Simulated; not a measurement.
**Screening in AgSbO3 (Fd-3m)**

How strongly does AgSbO3 (Fd-3m) screen? Routes: perturbation theory, a sum over states and the RPA step of G0W0.

Program: an electronic-structure code. Level of theory: linear response on LDA, plane waves, PAW. Results are calculated unless marked as measured.

In doubt: one-shot GW on d or f shells is unsure (step 4), so the values of those runs are not to be relied on.

**1. Starting point**

The structure is cubic, space group Fd-3m (No. 227). Conventional cell: a = 10.244 Å, b = 10.244 Å, c = 10.244 Å, α = 90.00°, β = 90.00°, γ = 90.00°. Nearest to Ag lie 6 O at 2.56 Å. Nearest to Sb lie 6 O at 1.96 Å. O has 2 Sb at 1.96 Å and 2 Ag at 2.56 Å nearest. Farther neighbours and most contacts between anions are not listed.

The cell and positions come from the Crystallography Open Database and are kept as given unless a step says otherwise. Spin-orbit coupling is left out unless a step names it. The default PAW set here is soft_2. Its files were made with PBE.

**2. Response to a homogeneous field**

ε∞ sets how strongly the crystal screens. Perturbation theory gives it with local fields and without a sum over empty bands.

This step: dielectric response by perturbation theory, LDA, plane waves, PAW.

input.yaml

```yaml
crystal:
  lattice:
    - [0.0, 5.12212, 5.12212]
    - [5.12212, 0.0, 5.12212]
    - [5.12212, 5.12212, 0.0]
  atoms:
    - { symbol: Ag, position: [0.125, 0.125, 0.125] }
    - { symbol: Ag, position: [0.625, 0.125, 0.125] }
    - { symbol: Ag, position: [0.125, 0.125, 0.625] }
    - { symbol: Ag, position: [0.125, 0.625, 0.125] }
    - { symbol: Sb, position: [0.625, 0.625, 0.625] }
    - { symbol: Sb, position: [0.125, 0.625, 0.625] }
    - { symbol: Sb, position: [0.625, 0.625, 0.125] }
    - { symbol: Sb, position: [0.625, 0.125, 0.625] }
    - { symbol: O, position: [0.551006, 0.948994, 0.948994] }
    - { symbol: O, position: [0.698994, 0.301006, 0.698994] }
    - { symbol: O, position: [0.948994, 0.551006, 0.551006] }
    - { symbol: O, position: [0.301006, 0.698994, 0.301006] }
    - { symbol: O, position: [0.948994, 0.551006, 0.948994] }
    - { symbol: O, position: [0.698994, 0.698994, 0.301006] }
    - { symbol: O, position: [0.551006, 0.948994, 0.551006] }
    - { symbol: O, position: [0.301006, 0.301006, 0.698994] }
    - { symbol: O, position: [0.698994, 0.301006, 0.301006] }
    - { symbol: O, position: [0.948994, 0.948994, 0.551006] }
    - { symbol: O, position: [0.301006, 0.698994, 0.698994] }
    - { symbol: O, position: [0.551006, 0.551006, 0.948994] }
kpoints:
  mp_grid: { grid: [4, 4, 4] }
hamiltonian:
  xc: lda
scf:
  occupations: { method: fixed }
dielectric: {}
```

Launch:

```console
$ dft run input.yaml --threads 24 --pin off --max-ram 82944MiB --backend cuda --events-out ev --progress --plain --runs-dir out --devices 1 --max-vram 78GiB
```

Numbers of over 12 decimals in the logs are rounded to 6 here.

The program printed:

```text
GPUs: using 1 of 1 available (devices: 1).
Engine: dft, aarch64-unknown-linux-gnu
Pseudopotentials: kind: paw
Pseudopotential: Ag, paw, valence charge 19, recommended cutoff 420 eV (normal), Ag.paw
Pseudopotential: Sb, paw, valence charge 15, recommended cutoff 420 eV (normal), Sb.paw
Pseudopotential: O, paw, valence charge 6, recommended cutoff 420 eV (normal), O.paw
Functional definition: SPW92
  exchange = slater_x
  correlation = pw_c
[...]
Crystal: 20 atoms, lattice volume = 268.769 Å³
Basis set: ecut = 420 eV, 5209 PW (Γ), exchange–correlation on 120×120×120 points (8 copies of the dense FFT grid, shifted against one another)
Bands: 125, of which v1, the nominal top of the filled ones, is band 104 counted from 1 (103 counted from 0)
Symmetry: 48 space group operations
k-points: 13 of 64 (irreducible under 8 space group operations, time reversal used)
Non-local potential: Ag, projectors of the file, l = 0: 3, l = 1: 2, l = 2: 2, l = 3: 1
Non-local potential: Sb, projectors of the file, l = 0: 2, l = 1: 2, l = 2: 2, l = 3: 2
Non-local potential: O, projectors of the file, l = 0: 2, l = 1: 2, l = 2: 1
PAW form: soft (Blöchl's): semilocal exchange-correlation on the pseudo side does not see the compensation charge
PAW frozen core: Ag, regenerated for the run's functional, and the local potential with it (the file was generated under x = pbe(κ = 0.804, μ = 0.219515), c = pbe(β = 0.066725))
PAW frozen core: Sb, regenerated for the run's functional, and the local potential with it (the file was generated under x = pbe(κ = 0.804, μ = 0.219515), c = pbe(β = 0.066725))
PAW frozen core: O, regenerated for the run's functional, and the local potential with it (the file was generated under x = pbe(κ = 0.804, μ = 0.219515), c = pbe(β = 0.066725))
PAW one-centre angular grid: Ag, 590 points (default); XC on 64 Gauss nodes
PAW one-centre angular grid: Sb, 590 points (default); XC on 64 Gauss nodes
PAW one-centre angular grid: O, 110 points (default); XC on 64 Gauss nodes
Initial density: superposition of atomic densities (neutral atoms: chi_scale 0, normalization atom), corrected by the library's trained network
Initial wavefunctions: pseudopotential atomic-orbital guess
[...]
Functional: x = slater, c = lda
SCF iter   1: F=—  HF=-61827.838223 eV  |F-HF|=—  |Δ(HF+E_count)|=         —  Δρ=1.73e-2  dr2=6.73e-1  ethr=1.77e-3  ⟨swp⟩=4.0  Hψ=5828  notcnv=0  defer=247
preconditioner: auto → Resta (q_TF=auto, 2.614 Å⁻¹)  ε∞=4.0  [insulator: Δε(μ)=0.229 eV  Ē_g=17.397 eV  n_scr=64 (ndim 8)  ℏωp=30.0 eV  f_vac=0.074  ε∞_Penn≈4.0]
SCF iter   2: F=—  HF=-61827.645164 eV  |F-HF|=—  |Δ(HF+E_count)|=   1.93e-1  Δρ=4.19e-3  dr2=2.06e-2  ethr=3.23e-4  ⟨swp⟩=2.0  Hψ=2509  notcnv=0  defer=247
[...]
SCF iter   9: F=-61827.638777 eV  HF=-61827.638777 eV  |F-HF|=0.00e0  |Δ(HF+E_count)|=   8.73e-9  Δρ=1.89e-7  dr2=9.48e-11  ethr=1.00e-12  ⟨swp⟩=9.7  Hψ=7874  notcnv=0
SCF 1 converged in 9 iterations: F = -61827.638777 eV  dr2 = 9.48e-11
  greatest PAW one-centre occupation: 1.002 electrons in one spin orbital (limit 2), on the Ag atom at site 2 (counted from 0), in its partial waves of l = 0
the response reads at least the filled bands of the reference SCF and the lowest empty band at each k-point, and that SCF's band table does not vouch for those bands. The notice of the band table in this run's record says why
[...]
NSCF: frozen V_eff on 1 k-points
[...]
DFPT response loops at Γ: preconditioner auto → Resta (q_TF=auto, 2.614 Å⁻¹)  ε∞=12.8 (no band partly filled); β = 1.00, the filter's whole step (`scf.mixing.beta` (0.50) is not read by the response loops at its default; to damp them type it under 1.00, their step now; it binds the ground state too); Broyden in place of MSR1
── the response to a field inside a basis, on 6×6×6 k-points: an SCF that follows is theirs, and a resumed run solves both again ──
[...]
Bands: 105, of which v1, the nominal top of the filled ones, is band 104 counted from 1 (103 counted from 0)
k-points: 28 of 216 (irreducible under 12 space group operations)
[...]
Eigensolver: Dense (28 Hₖ)
[...]
SCF 1 converged in 6 iterations: F = -61826.509226 eV  dr2 = 2.88e-8
[...]
SCF converged after 9 iterations
[...]
k-point 12: bands = ["-79.6169", "-79.6169", "-79.6167", "-79.6167", "-43.3648", "-43.3648", "-43.3617", "-43.3617", "-43.1325", "-43.1325", "-43.1319", "-43.1319", "-43.1312", "-43.1312", "-43.1307", "-43.1307", "-19.6837", "-19.6837", "-19.6503", "-19.6503", "-19.5961", "-19.5961", "-19.5614", "-19.5614", "-19.3790", "-19.3790", "-19.3628", "-19.3628", "-19.3543", "-19.3543", "-19.3487", "-19.3487", "-19.3434", " [...]
--- Dielectric response (ions clamped): 3 representative field directions + reference, inside a basis on a mesh of 216 k-points (Σ response iterations 21) ---
  ε∞ (high-frequency dielectric tensor):
        4.880583    -0.000000    -0.000000
       -0.000000     4.880583     0.000000
       -0.000000     0.000000     4.880583
  Born effective charges Z* (e; rows j = field, columns β = displacement):
    site 0:
         1.38352   -0.47200   -0.47200
        -0.47200    1.38352   -0.47200
        -0.47200   -0.47200    1.38352
    site 1:
         1.38352    0.47200    0.47200
         0.47200    1.38352   -0.47200
         0.47200   -0.47200    1.38352
    site 2:
         1.38352   -0.47200    0.47200
        -0.47200    1.38352    0.47200
         0.47200    0.47200    1.38352
    site 3:
         1.38352    0.47200   -0.47200
         0.47200    1.38352    0.47200
        -0.47200    0.47200    1.38352
    site 4:
         4.97166    0.09294    0.09294
         0.09294    4.97166    0.09294
         0.09294    0.09294    4.97166
    site 5:
         4.97166   -0.09294   -0.09294
        -0.09294    4.97166    0.09294
        -0.09294    0.09294    4.97166
    site 6:
         4.97166    0.09294   -0.09294
         0.09294    4.97166   -0.09294
        -0.09294   -0.09294    4.97166
    site 7:
         4.97166   -0.09294    0.09294
        -0.09294    4.97166   -0.09294
         0.09294   -0.09294    4.97166
    site 8:
        -1.84453    0.00000   -0.00000
         0.00000   -2.25533    0.85566
        -0.00000    0.85566   -2.25533
    site 9:
        -2.25533    0.00000   -0.85566
         0.00000   -1.84453   -0.00000
        -0.85566   -0.00000   -2.25533
    site 10:
        -1.84453    0.00000    0.00000
         0.00000   -2.25533   -0.85566
        -0.00000   -0.85566   -2.25533
    site 11:
        -2.25533    0.00000    0.85566
         0.00000   -1.84453   -0.00000
         0.85566    0.00000   -2.25533
    site 12:
        -2.25533   -0.00000    0.85566
[...]
site 13:
[...]
site 14:
[...]
site 15:
[...]
site 16:
        -1.84453   -0.00000   -0.00000
         0.00000   -2.25533    0.85566
        -0.00000    0.85566   -2.25533
    site 17:
        -2.25533    0.85566    0.00000
         0.85566   -2.25533   -0.00000
        -0.00000    0.00000   -1.84453
    site 18:
        -1.84453   -0.00000    0.00000
         0.00000   -2.25533   -0.85566
        -0.00000   -0.85566   -2.25533
    site 19:
        -2.25533   -0.85566   -0.00000
        -0.85566   -2.25533   -0.00000
        -0.00000    0.00000   -1.84453
  Z* charge neutrality: 2.749e-2 e pre-enforcement
  solved inside a basis spanned on kpoints, on 6×6×6 k-points, taken by the longest dipole's decay: ε∞ is read to err by 1.6e-2, Z* by 1.1e-1 e (field_mesh: kpoints solves on kpoints); Z* is corrected for what the basis lacks
```

Run time: 12 s. Hardware: 1 × NVIDIA GB200 (shared by 2 runs) with 24 threads of Arm Neoverse V2, shared host; peak memory 4.7 GiB; 2 min of CPU time.

In the SCF lines HF is the Harris–Foulkes energy and dr2 the Hartree energy of the density residual, in eV; the loop may stop once dr2 is under the threshold and the program's other checks hold. Hψ counts applications of the Hamiltonian.

Numbers from this step:

```
stated error of ε∞ : 0.016
```

One over ε∞ averages 0.20, somewhat under the quarter of exact exchange in PBE0.

High-frequency dielectric tensor:

```
4.88 0.00 0.00
0.00 4.88 0.00
0.00 0.00 4.88
```

Born effective charge (e), principal values of the symmetric part by kind of site:

| atom | atoms with these values | low | middle | high | mean |
| --- | --- | --- | --- | --- | --- |
| Ag1 | 4 | 0.44 | 1.86 | 1.86 | 1.38 |
| Sb5 | 4 | 4.88 | 4.88 | 5.16 | 4.97 |
| O9 | 12 | -3.11 | -1.84 | -1.40 | -2.12 |

In full for Sb5:

```
4.97 0.09 0.09
0.09 4.97 0.09
0.09 0.09 4.97
```

**3. Independent-particle spectrum**

The independent-particle spectrum shows where the oscillator strength lies, before excitons and local fields.

This step: independent-particle optics on LDA, plane waves, PAW.

input.yaml: that of step 2 with these lines changed.

```diff
@@ -32,2 +32,4 @@
   occupations: { method: fixed }
-dielectric: {}
+  n_extra_bands: 184
+output:
+  optics: { e_range: [0, 25], de: 0.1, sigma: 0.2 }
```

The program printed:

```text
[...]
GPUs: using 1 of 1 available (devices: 1).
[...]
Crystal: 20 atoms, lattice volume = 268.769 Å³
Basis set: ecut = 420 eV, 5209 PW (Γ)
Bands: 288, of which v1, the nominal top of the filled ones, is band 104 counted from 1 (103 counted from 0)
[... 1 set-up line as in the run before ...]
[...]
k-points: 8 of 64
[...]
SCF iter   1: F=—  HF=-61827.839484 eV  |F-HF|=—  |Δ(HF+E_count)|=         —  Δρ=1.73e-2  dr2=6.75e-1  ethr=1.77e-3  ⟨swp⟩=4.2  Hψ=7990  notcnv=0  defer=1454
[...]
SCF iter   6: F=—  HF=-61827.638767 eV  |F-HF|=—  |Δ(HF+E_count)|=   1.90e-3  Δρ=2.16e-5  dr2=7.84e-7  ethr=9.69e-9  ⟨swp⟩=2.1  Hψ=1691  notcnv=0  defer=1408
[...]
SCF iter   8: F=—  HF=-61827.638767 eV  |F-HF|=—  |Δ(HF+E_count)|=   3.15e-9  Δρ=4.93e-7  dr2=6.09e-10  ethr=9.71e-12  ⟨swp⟩=2.1  Hψ=1328  notcnv=0  defer=1408
[...]
SCF iter  10: F=-61827.638767 eV  HF=-61827.638767 eV  |F-HF|=0.00e0  |Δ(HF+E_count)|=    0.00e0  Δρ=1.66e-8  dr2=5.35e-13  ethr=1.00e-12  ⟨swp⟩=16.4  Hψ=20751  notcnv=0
SCF 1 converged in 10 iterations: F = -61827.638767 eV  dr2 = 5.35e-13
[...]
Optics k sum: 0 of 8 k-points
[...]
SCF converged after 10 iterations
[...]
```

Wall time 5.4 s (1 × NVIDIA GB200 (shared by 2 runs) with 24 threads); peak memory 4.6 GiB; 34 s of CPU time.

This step gave:

```
ε∞ without local fields (xx, yy, zz)                                   : 5.114, 5.114, 5.114
electrons in the f-sum (xx, yy, zz)                                    : 138.8, 138.8, 138.8
bands in the explicit sum (the static value is completed to all bands) : 288
```

The sum gives ε∞ = 5.11 without local fields.

The ε₂, xx=yy=zz has structure finer than the step of the table below, so its rows give means over 0.5 eV, whole bins alone (the curve runs from 0 to 25 eV). Peaks (eV: height): 4.00: 4.20, 7.20: 5.00, 8.80: 4.18, 16.60: 2.19.

Independent particles, no local fields, Gaussian width 0.2 eV. Table of ε₂, xx=yy=zz by photon energy; means over each step:

| photon energy (eV) | ε₂, xx=yy=zz |
| --- | --- |
| 0.5 | 0.0546 |
| 1.0 | 0.203 |
| 1.5 | 0.271 |
| 2.0 | 0.334 |
| 2.5 | 0.774 |
| 3.0 | 1.48 |
| 3.5 | 1.82 |
| 4.0 | 3.59 |
| 4.5 | 2.94 |
| 5.0 | 2.83 |
| 5.5 | 2.48 |
| 6.0 | 2.26 |
| 6.5 | 2.64 |
| 7.0 | 4.66 |
| 7.5 | 4.54 |
| 8.0 | 3.63 |
| 8.5 | 3.64 |
| 9.0 | 4.03 |
| 9.5 | 4.10 |
| 10.0 | 3.70 |
| 10.5 | 3.00 |
| 11.0 | 2.98 |
| 11.5 | 3.18 |
| 12.0 | 2.92 |
| 12.5 | 2.60 |
| 13.0 | 2.31 |
| 13.5 | 2.19 |
| 14.0 | 2.12 |
| 14.5 | 1.69 |
| 15.0 | 1.49 |
| 15.5 | 1.40 |
| 16.0 | 1.55 |
| 16.5 | 2.07 |
| 17.0 | 1.81 |
| 17.5 | 1.32 |
| 18.0 | 1.37 |
| 18.5 | 1.29 |
| 19.0 | 1.11 |
| 19.5 | 1.05 |
| 20.0 | 1.01 |
| 20.5 | 1.09 |
| 21.0 | 1.18 |
| 21.5 | 1.05 |
| 22.0 | 0.897 |
| 22.5 | 0.923 |
| 23.0 | 0.826 |
| 23.5 | 0.826 |
| 24.0 | 0.821 |
| 24.5 | 0.734 |

Independent particles, no local fields, Gaussian width 0.2 eV. Table of loss function, xx=yy=zz by photon energy; read off at these points:

| photon energy (eV) | loss function, xx=yy=zz |
| --- | --- |
| 0.00 | 0 |
| 0.50 | 0.00159 |
| 1.00 | 0.00787 |
| 1.50 | 0.00990 |
| 2.00 | 0.0109 |
| 2.50 | 0.0199 |
| 3.00 | 0.0414 |
| 3.50 | 0.0441 |
| 4.00 | 0.0849 |
| 4.50 | 0.113 |
| 5.00 | 0.120 |
| 5.50 | 0.114 |
| 6.00 | 0.104 |
| 6.50 | 0.0692 |
| 7.00 | 0.109 |
| 7.50 | 0.165 |
| 8.00 | 0.203 |
| 8.50 | 0.162 |
| 9.00 | 0.195 |
| 9.50 | 0.206 |
| 10.00 | 0.255 |
| 10.50 | 0.307 |
| 11.00 | 0.286 |
| 11.50 | 0.287 |
| 12.00 | 0.334 |
| 12.50 | 0.377 |
| 13.00 | 0.410 |
| 13.50 | 0.435 |
| 14.00 | 0.457 |
| 14.50 | 0.576 |
| 15.00 | 0.628 |
| 15.50 | 0.603 |
| 16.00 | 0.448 |
| 16.50 | 0.413 |
| 17.00 | 0.554 |
| 17.50 | 0.773 |
| 17.60 | 0.777 |
| 18.00 | 0.646 |
| 18.50 | 0.733 |
| 19.00 | 0.827 |
| 19.10 | 0.835 |
| 19.50 | 0.789 |
| 20.00 | 0.780 |
| 20.50 | 0.674 |
| 21.00 | 0.711 |
| 21.50 | 0.855 |
| 21.90 | 0.930 |
| 22.00 | 0.907 |
| 22.50 | 0.847 |
| 23.00 | 0.945 |
| 23.50 | 0.837 |
| 24.00 | 0.901 |
| 24.50 | 0.968 |
| 24.70 | 0.975 |
| 25.00 | 0.942 |

**4. RPA screening from the G0W0 run**

G0W0 replaces the xc potential by the self-energy, built once from these orbitals. Only a window of levels is corrected, while the sums run over the empty bands that the input names.

This step: G0W0 on LDA, plane waves, PAW.

input.yaml: that of step 3 with these lines changed.

```diff
@@ -27,3 +27,3 @@
 kpoints:
-  mp_grid: { grid: [4, 4, 4] }
+  mp_grid: { grid: [2, 2, 2] }
 hamiltonian:
@@ -32,4 +32,7 @@
   occupations: { method: fixed }
-  n_extra_bands: 184
-output:
-  optics: { e_range: [0, 25], de: 0.1, sigma: 0.2 }
+gw:
+  n_empty_bands: 904
+  ecut_chi: 130.0
+  qp_bands: [v4, c4]
+  qp_kpoints: band_edges
+  screening: { model: contour_deformation }
```

The program printed:

```text
GPUs: using 1 of 1 available (devices: 1).
[...]
Crystal: 20 atoms, lattice volume = 268.769 Å³
Basis set: ecut = 420 eV, 5209 PW (Γ)
Bands: 125, of which v1, the nominal top of the filled ones, is band 104 counted from 1 (103 counted from 0)
[... 1 set-up line as in the run before ...]
[...]
k-points: 3 of 8
[...]
0   107     12.2230   -13.3232    -4.0187   -18.4614  0.7875    13.3670    13.3425  root
     0   108     14.4469   -11.0926    -4.9184   -17.1663  0.7749    15.6424    15.6023  root
[...]
2   105     12.1894   -12.9705    -3.5723   -17.4508  0.7810    13.1131    13.0974  root
     2   106     12.1894   -12.9705    -3.5723   -17.4508  0.7810    13.1131    13.0974  root
     2   107     13.0422   -14.5674    -4.2252   -20.0717  0.7784    14.3568    14.3212  root
     2   108     13.0422   -14.5674    -4.2252   -20.0717  0.7784    14.3568    14.3212  root
[key lines of the parts left out:]
SCF converged after 8 iterations
```

Elapsed: 5.3 s, on 1 × NVIDIA GB200 (shared by 2 runs) with 24 threads; peak memory 1.9 GiB.

Numbers from this step:

```yaml
bands_summed: 1008
rpa_eps_infinity_on_this_mesh_eigenvalues: 5.124, 5.124, 5.124
plane_waves_in_the_screening_matrix: 893
g0w0_gap_on_the_mesh: 1.958 eV
k_of_the_valence_top: 0, 0, -0.5
k_of_the_conduction_bottom: 0, 0, 0
starting_gap_on_the_mesh: 0.3636 eV
least_direct_g0w0_gap_on_the_computed_points: 1.977 eV
```

The gap on the mesh goes from 0.36 eV to 1.96 eV, a correction of +1.59 eV. Between the two edge states, bare exchange in place of the xc potential would open the gap by 10.19 eV, and correlation takes back 8.60 eV.

Mean over the mesh in bins of 0.25 1/Å. The static inverse dielectric function, diagonal by length of q+G:

| length of q+G (Å⁻¹) | static inverse dielectric function, diagonal |
| --- | --- |
| 0.57 | 0.280 |
| 0.87 | 0.340 |
| 1.03 | 0.379 |
| 1.34 | 0.451 |
| 1.55 | 0.504 |
| 1.81 | 0.563 |
| 2.01 | 0.606 |
| 2.28 | 0.661 |
| 2.54 | 0.710 |
| 2.74 | 0.742 |
| 3.00 | 0.778 |
| 3.23 | 0.807 |
| 3.53 | 0.837 |
| 3.75 | 0.856 |
| 4.02 | 0.877 |
| 4.29 | 0.895 |
| 4.52 | 0.909 |
| 4.78 | 0.922 |
| 5.01 | 0.933 |
| 5.27 | 0.944 |
| 5.50 | 0.952 |
| 5.73 | 0.959 |

**5. The values together**

Times are wall times on 1 × NVIDIA GB200 (shared by 2 runs) with 24 threads of Arm Neoverse V2, shared host, good to a factor of about two.

| method | mesh | ε∞, low | middle | high | mean | time |
| --- | --- | --- | --- | --- | --- | --- |
| perturbation theory (local fields and xc kernel) | 4×4×4 (response on 216 points) | 4.88 | 4.88 | 4.88 | 4.88 | 12 s |
| sum over states (no local fields) | 4×4×4 | 5.11 | 5.11 | 5.11 | 5.11 | 5.4 s |
| RPA with local fields, on the GW mesh | 2×2×2 | 5.12 | 5.12 | 5.12 | 5.12 | 5.3 s |

**6. Summary of results**

| Quantity | Value |
| --- | --- |
| perturbation theory (local fields and xc kernel) | 4.88, 4.88, 4.88 |
| sum over states (no local fields) | 5.11, 5.11, 5.11 |
| RPA with local fields, on the GW mesh | 5.12, 5.12, 5.12 |

Mean Born effective charge: Ag1 1.38, Sb5 4.97, O9 -2.12 e. The most distinct maxima of the ε₂, xx=yy=zz lie at 4.0, 7.2, 8.8 and 16.6 eV, the highest at 7.2 eV. Distinct peaks of the loss function, xx=yy=zz stand at 14.9, 17.6, 19.1 and 24.7 eV; the one at 24.7 eV is strongest. The sum without local fields gives 5.11 in the mean against 4.88 by perturbation theory; local fields lower ε∞ and the xc kernel gives part of it back, though the sum also carries the error of its own mesh. The RPA values on the 2×2×2 mesh average 1.05 times those of perturbation theory (means 5.12 and 4.88). Without the xc kernel RPA should lie a little lower; it lies higher here. Perturbation theory sums its response on a denser mesh of its own, so the coarser sum of the GW run is the likely cause. LDA usually puts the gap too low, which tends to raise ε∞. Ions are clamped, so the lattice part of the static constant is not in these numbers.

[Paths, hosts, dates, memory and timing lines, banners, echoed tables and standing remarks are left out of the program output.]

[Logs are printed without paths, hosts, clocks, repeated set-up lines and the standing remarks that a program may print on its own settings, such as how far it seeks lower states.]

[Runs of the session that timed out or met a known fault of the program may be left out.]

[Cells called generated may have been cut or substituted from an entry of the Crystallography Open Database or the Materials Project.]

[Hosts, paths, dates, database ids (printed as entryN), source tags and the programs' standing remarks are cut or masked in the printed files.]
